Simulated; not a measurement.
# Calculated records

```
! title: Screened interactions in KTiS2 (R-3m)
! method: DFT, LDA, plane waves, PAW (and 1 further level or step)
! program: unnamed code
! settings of one run: cutoff 420 eV, 12×12×12 k-mesh, smearing width 0.08 eV, default PAW, coordination {"Ti": "octahedral"}, magnetic state non-magnetic by constraint, PAW set soft 2
! cost: 2 runs, 13 min in all on 4 threads of Arm Neoverse V2, shared host (the runs of this entry)
! notes: This run has no spin polarisation although its electron count is odd. The cell and positions are those that the Materials Project relaxed with its own functionals (PBE, PBE+U or r2SCAN), kept fixed. The bands cross the Fermi level under this constraint, which need not be the crystal’s state: magnetic order, correlation or a lattice distortion may open a gap.
! Ti t2g: U 2.45 eV, U′ 1.77 eV, J 0.33 eV, bare V 13.2 eV
! method: constrained RPA on non-magnetic LDA, 6×6×6 mesh, static
CELL_PARAMETERS angstrom
3.34958 5.93940 3.34958
3.34958 3.34958 5.93940
5.93940 3.34958 3.34958
ATOMIC_POSITIONS crystal
K 0.50000 0.50000 0.50000
Ti 0.00000 0.00000 0.00000
S 0.72947 0.72947 0.72947
S 0.27053 0.27053 0.27053
```

[Paths, hosts, dates, memory and timing lines, banners, echoed tables and standing remarks are left out of the program output.]

[Logs are printed without paths, hosts, clocks, repeated set-up lines and the standing remarks that a program may print on its own settings, such as how far it seeks lower states.]

[Runs of the session that timed out or met a known fault of the program may be left out.]

[Hosts, paths, dates, database ids (printed as entryN), source tags and the programs' standing remarks are cut or masked in the printed files.]
